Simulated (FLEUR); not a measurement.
# Magnetic state of TbAs from several starts

Does TbAs prefer parallel or opposed moments?

Calculated with FLEUR MaX-R8.1; PBE with U = 4.3 eV, J = 0.7 eV on Tb f; all-electron FLAPW, Dirac cores, scalar-relativistic bands.

## Step 1: The structure

Symmetry: Fm-3m, No. 225, cubic system. The conventional cell has a = 5.824 Å, b = 5.824 Å, c = 5.824 Å, α = 90.00°, β = 90.00°, γ = 90.00°. Nearest to Tb lie 6 As at 2.91 Å. Nearest to As lie 6 Tb at 2.91 Å. Farther neighbours are not listed.

Structure file:

```cif
data_structure
_symmetry_space_group_name_H-M 'Fm-3m'
_symmetry_Int_Tables_number 225
_cell_length_a 5.8240
_cell_length_b 5.8240
_cell_length_c 5.8240
_cell_angle_alpha 90.000
_cell_angle_beta 90.000
_cell_angle_gamma 90.000
_cell_volume 197.54
loop_
_atom_site_label
_atom_site_type_symbol
_atom_site_symmetry_multiplicity
_atom_site_Wyckoff_symbol
_atom_site_fract_x
_atom_site_fract_y
_atom_site_fract_z
_atom_site_occupancy
Tb1 Tb 4 b 0.50000 0.00000 0.00000 1
As1 As 4 a 0.00000 0.00000 0.00000 1
```

## Step 2: Start 1: ferro +

The parallel start is the test of whether parallel moments hold. The U counters the self-interaction that shrinks the moments of a localised shell.

The file n_mmp_mat seeds the f occupations with whole cubic orbitals by Hund's first rule, so that the U acts from the first pass. inpgen writes inp.xml from crystal.txt; cutoffs, mixing, functional, smearing and local orbitals are then set in the file. The k list default-1 (kpts.xml, not shown) is a Γ-centred 8×8×8 mesh; where the ranks do not divide the number of points, some are split in two of half the weight.

The input, inp.xml:

```
<?xml version="1.0" encoding="UTF-8" standalone="no"?>
<fleurInput fleurInputVersion="0.39">
   <comment>
      TbAs
   </comment>
   <calculationSetup>
      <cutoffs Kmax="3.6" Gmax="10.8" GmaxXC="10.8" numbands="0"/>
      <scfLoop itmax="130" minDistance="0.0001" maxIterBroyd="15" imix="Anderson" alpha="0.05" precondParam="0.0" spinf="2.0" sdNocoIR="T"/>
      <coreElectrons ctail="T" frcor="F" kcrel="0" coretail_lmax="0"/>
      <xcFunctional name="pbe" relativisticCorrections="F"/>
      <magnetism jspins="2"/>
      <soc l_soc="F" theta="0.0" phi="0.0" spav="F"/>
      <expertModes spex="0" secvar="F"/>
      <geometryOptimization l_f="F" forcealpha="1.0" forcemix="BFGS" epsdisp="0.00001" epsforce="0.00001"/>
      <ldaU l_linMix="F" mixParam="0.05" spinf="1.0"/>
   </calculationSetup>
   <cell>
      <bzIntegration valenceElectrons="34.0" mode="hist" fermiSmearingEnergy="0.00036749">
         <kPointListSelection listName="default-1"/>
         <xi:include xmlns:xi="http://www.w3.org/2001/XInclude" href="kpts.xml"> </xi:include>
      </bzIntegration>
      <xi:include xmlns:xi="http://www.w3.org/2001/XInclude" href="sym.xml"> </xi:include>
      <bulkLattice scale="1.0">
         <bravaisMatrix>
            <row-1>    0.0000000000000000     5.5028824748351992     5.5028824748351992</row-1>
            <row-2>    5.5028824748351992     0.0000000000000000     5.5028824748351992</row-2>
            <row-3>    5.5028824748351992     5.5028824748351992     0.0000000000000000</row-3>
         </bravaisMatrix>
      </bulkLattice>
   </cell>
   <atomSpecies>
      <species name="Terbium (T6.001" element="Tb" atomicNumber="65">
         <mtSphere radius="2.68" gridPoints="885" logIncrement="0.015"/>
         <atomicCutoffs lmax="10" lnonsphr="8"/>
         <electronConfig flipSpins="F">
            <coreConfig>(1s1/2) (2s1/2) (2p1/2) (2p3/2) (3s1/2) (3p1/2) (3p3/2) (4s1/2) (3d3/2) (3d5/2) (4p1/2) (4p3/2) (4d3/2) (4d5/2)</coreConfig>
            <valenceConfig>(5s1/2) (5p1/2) (5p3/2) (6s1/2) (4f5/2) (4f7/2)</valenceConfig>
            <stateOccupation state="(4f5/2)" spinUp="3.0" spinDown="0.8571428571429"/>
            <stateOccupation state="(4f7/2)" spinUp="4.0" spinDown="1.1428571428571"/>
         </electronConfig>
         <energyParameters s="6" p="6" d="5" f="4"/>
         <ldaU l="3" U="4.3" J="0.7" l_amf="F"/>
         <lo type="SCLO" l="0" n="5" eDeriv="0"/>
         <lo type="SCLO" l="1" n="5" eDeriv="0"/>
      </species>
      <species name="Arsenic (As)" element="As" atomicNumber="33">
         <mtSphere radius="2.68" gridPoints="885" logIncrement="0.014"/>
         <atomicCutoffs lmax="10" lnonsphr="8"/>
         <electronConfig flipSpins="F">
            <coreConfig>(1s1/2) (2s1/2) (2p1/2) (2p3/2) (3s1/2) (3p1/2) (3p3/2)</coreConfig>
            <valenceConfig>(4s1/2) (3d3/2) (3d5/2) (4p1/2) (4p3/2)</valenceConfig>
            <stateOccupation state="(4p1/2)" spinUp="0.500000" spinDown="0.500000"/>
            <stateOccupation state="(4p3/2)" spinUp="1.000000" spinDown="1.000000"/>
         </electronConfig>
         <energyParameters s="4" p="4" d="3" f="4"/>
      </species>
   </atomSpecies>
   <atomGroups>
      <atomGroup species="Terbium (T6.001">
         <relPos label="                   1">1.000/2.000 1.000/2.000 1.000/2.000</relPos>
         <force calculate="T" relaxXYZ="TTT"/>
      </atomGroup>
      <atomGroup species="Arsenic (As)">
         <relPos label="                   2">.0000000000 .0000000000 .0000000000</relPos>
         <force calculate="T" relaxXYZ="TTT"/>
      </atomGroup>
   </atomGroups>
   <output dos="F" band="F" slice="F">
      <bandDOS minEnergy="-.5*Htr" maxEnergy="0.5*Htr" sigma="0.015" storeEVData="T"/>
      <plotting iplot="0" polar="F">
         <plot TwoD="T" vec1="  1.0  0.0  0.0" vec2="  0.0  1.0  0.0" vec3="  0.0  0.0  1.0" zero="  0.0  0.0  0.0" file="plot"/>
      </plotting>
      <moessbauerParams electricFieldGradient="F" isomerShift="F" coreHyperfine="F" valenceHyperfine="F"/>
   </output>
</fleurInput>
```

The input, crystal.txt:

```
TbAs
&input film=F cartesian=F /
0.00000000000  2.91200000000  2.91200000000
2.91200000000  0.00000000000  2.91200000000
2.91200000000  2.91200000000  0.00000000000
1.8897261246
1.0 1.0 1.0

2
65 0.50000000000  0.50000000000  0.50000000000 : 6.001
33 0.00000000000  0.00000000000  0.00000000000

&kpt div1=8 div2=8 div3=8 gamma=T /
```

Run with:

```
> OMP_NUM_THREADS=1 inpgen -f crystal.txt > inpgen.log  # inp.xml is then edited as shown
> OMP_NUM_THREADS=1 mpirun -n 4 fleur_MPI > fleur.log
```

The program printed:

```text
Welcome to FLEUR        (www.flapw.de)
      MaX-Release 8.1          (www.max-centre.eu)

 ========== k-point set info ==========
 Selected k-point list: default-1
 k-point list type: mesh
 0 x 0 x 0
 Number of k points: 32

 ------------Calculation Setup---------------------------
 Number of MPI-tasks      :            4
 Number of PE/node        :            4
 Number of OMP-threads    :            1
 k-points in parallel     :            4
 pe's per k-point         :            1
 No of k-point loops      :            8
 Eigenvalue solver        :       lapack
 Number of basis functions:          286
 Approximate size of matrices (H+S) per k-point:         0.001 GB
 --------------------------------------------------------
 Iteration:     1   Distance:      44.72162674 me/bohr^3
 Iteration:     2   Distance:      34.47812613 me/bohr^3
 Iteration:     3   Distance:      32.77680044 me/bohr^3
 Iteration:     4   Distance:      35.00926620 me/bohr^3
 Iteration:     5   Distance:      20.80529613 me/bohr^3
 Iteration:     6   Distance:      29.14118485 me/bohr^3
 Iteration:     7   Distance:       3.00755635 me/bohr^3
 Iteration:     8   Distance:       2.72663530 me/bohr^3
 Iteration:     9   Distance:       1.43950523 me/bohr^3
 Iteration:    10   Distance:       1.29126813 me/bohr^3
 Iteration:    11   Distance:       1.14560115 me/bohr^3
 Iteration:    12   Distance:       0.89921647 me/bohr^3
 Iteration:    13   Distance:       0.89552159 me/bohr^3
 Iteration:    14   Distance:       0.79460306 me/bohr^3
 Iteration:    15   Distance:       0.72678845 me/bohr^3
 Iteration:    16   Distance:       0.69706772 me/bohr^3
 Iteration:    17   Distance:       0.48034656 me/bohr^3
 Iteration:    18   Distance:       0.16800393 me/bohr^3
 Iteration:    19   Distance:       0.15640157 me/bohr^3
 Iteration:    20   Distance:       0.02663157 me/bohr^3
 Iteration:    21   Distance:       0.02918129 me/bohr^3
 Iteration:    22   Distance:       0.00421503 me/bohr^3
 Iteration:    23   Distance:       0.00099746 me/bohr^3
 Iteration:    24   Distance:       0.00063767 me/bohr^3
 Iteration:    25   Distance:       0.00025754 me/bohr^3
 Iteration:    26   Distance:       0.00002032 me/bohr^3

 ********************************************************************
 Run finished successfully
 Stop message:
   all done
 ********************************************************************

--- out.xml (last complete iteration) ---
<iteration numberForCurrentRun="   26" overallNumber="   26">
         [... left out ...]
         <bandgap value="0.1287276918" units="eV"/>
         <sumValenceSingleParticleEnergies value="-13.7327896472" units="Htr"/>
         <FermiEnergy value="0.2973273654" units="Htr"/>
         <valenceDensity>
            <mtCharges spin="1">
               <mtCharge atomType="1" total="11.4046630" s="1.0635852" p="2.9733409" d="0.3972368" f="6.9680200"/>
               <mtCharge atomType="2" total="7.2085176" s="0.7986401" p="1.3918235" d="5.0083588" f="0.0066718"/>
            </mtCharges>
            <mtCharges spin="2">
               <mtCharge atomType="1" total="5.4115972" s="1.0574972" p="2.9536059" d="0.3173839" f="1.0805596"/>
               <mtCharge atomType="2" total="7.2541692" s="0.8037180" p="1.4368406" d="5.0059326" f="0.0053489"/>
            </mtCharges>
            <spinDependentCharge spin="1" total="20.0000000" interstitial="1.3868194" mtSpheres="18.6131806"/>
            <spinDependentCharge spin="2" total="14.0000000" interstitial="1.3342337" mtSpheres="12.6657663"/>
            <totalCharge value="34.0000000000"/>
         </valenceDensity>
         [... left out ...]
         <allElectronCharges>
            <spinDependentCharge spin="1" total="52.0000000" interstitial="1.3868391" mtSpheres="50.6131609"/>
            <spinDependentCharge spin="2" total="46.0000000" interstitial="1.3342548" mtSpheres="44.6657452"/>
            <totalCharge value="97.9999999843"/>
         </allElectronCharges>
         <magneticMomentsInMTSpheres units="muBohr">
            <globalMagMoment atomType="1" vec="0.00000   0.00000   5.99307"/>
            <localMagMoment atomType="1" vec="0.00000   0.00000   5.99307"/>
            <globalMagMoment atomType="2" vec="0.00000   0.00000  -0.04565"/>
            <localMagMoment atomType="2" vec="0.00000   0.00000  -0.04565"/>
         </magneticMomentsInMTSpheres>
         <moessbauerParams unitsHFF="kG" unitsIS="e/bohr^3" unitsEFG="Htr/bohr^2">
         </moessbauerParams>
         <totalEnergy value="   -13980.3022152673" units="Htr">
            <sumOfEigenvalues value="    -8509.4825350403">
               <coreElectrons value="-8495.7497453931"/>
               <valenceElectrons value="-13.7327896472"/>
            </sumOfEigenvalues>
            <densityCoulombPotentialIntegral value="-23193.5443668703"/>
            <densityEffectivePotentialIntegral value="-23639.2690501740"/>
            <chargeDenXCDenIntegral value="-341.3603914958"/>
            <FockExchangeEnergyValence value="0.0000000000"/>
            <FockExchangeEnergyCore value="0.0000000000"/>
            <atomTypeDependentContributions atomType="1">
               <electronNucleiInteractionDifferentMTs value="14401.5310380409"/>
               <MadelungTerm value="-33.4972100707"/>
            </atomTypeDependentContributions>
            <atomTypeDependentContributions atomType="2">
               <electronNucleiInteractionDifferentMTs value="2728.8637110191"/>
               <MadelungTerm value="-8.5885994012"/>
            </atomTypeDependentContributions>
            <dftUCorrection value="-0.5244030619"/>
            <tkbTimesEntropy value="0.0000001449"/>
            <freeEnergy value="-13980.3022154122"/>
            <extrapolationTo0K value="-13980.3022153397"/>
         </totalEnergy>
         <ldaUDensityMatrix>
            <densityMatrixFor spin="1" atomType="1" uIndex="1" l="3" U="4.30000000" J="0.70000000">
               (+0.99612,+0.00000) (+0.00000,+0.00000) (+0.00000,+0.00000) (+0.00000,+0.00000) (+0.00094,+0.00000) (+0.00000,+0.00000) (+0.00000,+0.00000)
               (+0.00000,+0.00000) (+0.99384,+0.00000) (+0.00000,+0.00000) (+0.00000,+0.00000) (+0.00000,+0.00000) (+0.00106,+0.00000) (+0.00000,+0.00000)
               (+0.00000,+0.00000) (+0.00000,+0.00000) (+0.99563,+0.00000) (+0.00000,+0.00000) (+0.00000,+0.00000) (+0.00000,+0.00000) (+0.00094,+0.00000)
               (+0.00000,+0.00000) (+0.00000,+0.00000) (+0.00000,+0.00000) (+0.99685,+0.00000) (+0.00000,+0.00000) (+0.00000,+0.00000) (+0.00000,+0.00000)
               (+0.00094,+0.00000) (+0.00000,+0.00000) (+0.00000,+0.00000) (+0.00000,+0.00000) (+0.99563,+0.00000) (+0.00000,+0.00000) (+0.00000,+0.00000)
               (+0.00000,+0.00000) (+0.00106,+0.00000) (+0.00000,+0.00000) (+0.00000,+0.00000) (+0.00000,+0.00000) (+0.99384,+0.00000) (+0.00000,+0.00000)
               (+0.00000,+0.00000) (+0.00000,+0.00000) (+0.00094,+0.00000) (+0.00000,+0.00000) (+0.00000,+0.00000) (+0.00000,+0.00000) (+0.99612,+0.00000)
            </densityMatrixFor>
            <densityMatrixFor spin="2" atomType="1" uIndex="1" l="3" U="4.30000000" J="0.70000000">
               (+0.01815,+0.00000) (+0.00000,+0.00000) (+0.00000,+0.00000) (+0.00000,+0.00000) (+0.01062,+0.00000) (+0.00000,+0.00000) (+0.00000,+0.00000)
               (+0.00000,+0.00000) (+0.49627,+0.00000) (+0.00000,+0.00000) (+0.00000,+0.00000) (+0.00000,+0.00000) (-0.49182,+0.00000) (+0.00000,+0.00000)
               (+0.00000,+0.00000) (+0.00000,+0.00000) (+0.01267,+0.00000) (+0.00000,+0.00000) (+0.00000,+0.00000) (+0.00000,+0.00000) (+0.01062,+0.00000)
               (+0.00000,+0.00000) (+0.00000,+0.00000) (+0.00000,+0.00000) (+0.02638,+0.00000) (+0.00000,+0.00000) (+0.00000,+0.00000) (+0.00000,+0.00000)
               (+0.01062,+0.00000) (+0.00000,+0.00000) (+0.00000,+0.00000) (+0.00000,+0.00000) (+0.01267,+0.00000) (+0.00000,+0.00000) (+0.00000,+0.00000)
               (+0.00000,+0.00000) (-0.49182,+0.00000) (+0.00000,+0.00000) (+0.00000,+0.00000) (+0.00000,+0.00000) (+0.49627,+0.00000) (+0.00000,+0.00000)
               (+0.00000,+0.00000) (+0.00000,+0.00000) (+0.01062,+0.00000) (+0.00000,+0.00000) (+0.00000,+0.00000) (+0.00000,+0.00000) (+0.01815,+0.00000)
            </densityMatrixFor>
         </ldaUDensityMatrix>
         <ldaUDensityMatrixConvergence>
            <distance spin="1" distance="0.000000"/>
            <distance spin="2" distance="0.000001"/>
         </ldaUDensityMatrixConvergence>
         <densityConvergence units="me/bohr^3">
            <chargeDensity spin="1" distance="0.0000087809"/>
            <chargeDensity spin="2" distance="0.0000152445"/>
            <overallChargeDensity distance="0.0000143518"/>
            <spinDensity distance="0.0000203231"/>
         </densityConvergence>
      </iteration>
```

Run time: 25 s. Hardware: 4 MPI ranks of Arm Neoverse V1, shared host; peak memory 0.24 GiB; 1.7 min of CPU time.

This step gave:

```
free energy                                                       : -380423.4034 eV
program's band gap on this mesh (in a metal only a level spacing) : 0.1287 eV
magnetization                                                     : 6 μB
final state                                                       : ferromagnetic
largest moment                                                    : 5.993 μB
```

After 26 cycles the largest moment stands at 5.99 μB.

[end of part 1 of 3]

[Logs and program files are shortened in this print: banners, set-up blocks, solver, clock and traceback lines can be left out without a mark of their own.]

[Logs are printed without paths, hosts, clocks, repeated set-up lines and the standing remarks that a program may print on its own settings, such as how far it seeks lower states.]

[Hosts, paths, dates, database ids (printed as entryN), source tags and the programs' standing remarks are cut or masked in the printed files.]

[Where a cell is said to come from a database of computed structures, the database is the Materials Project.]
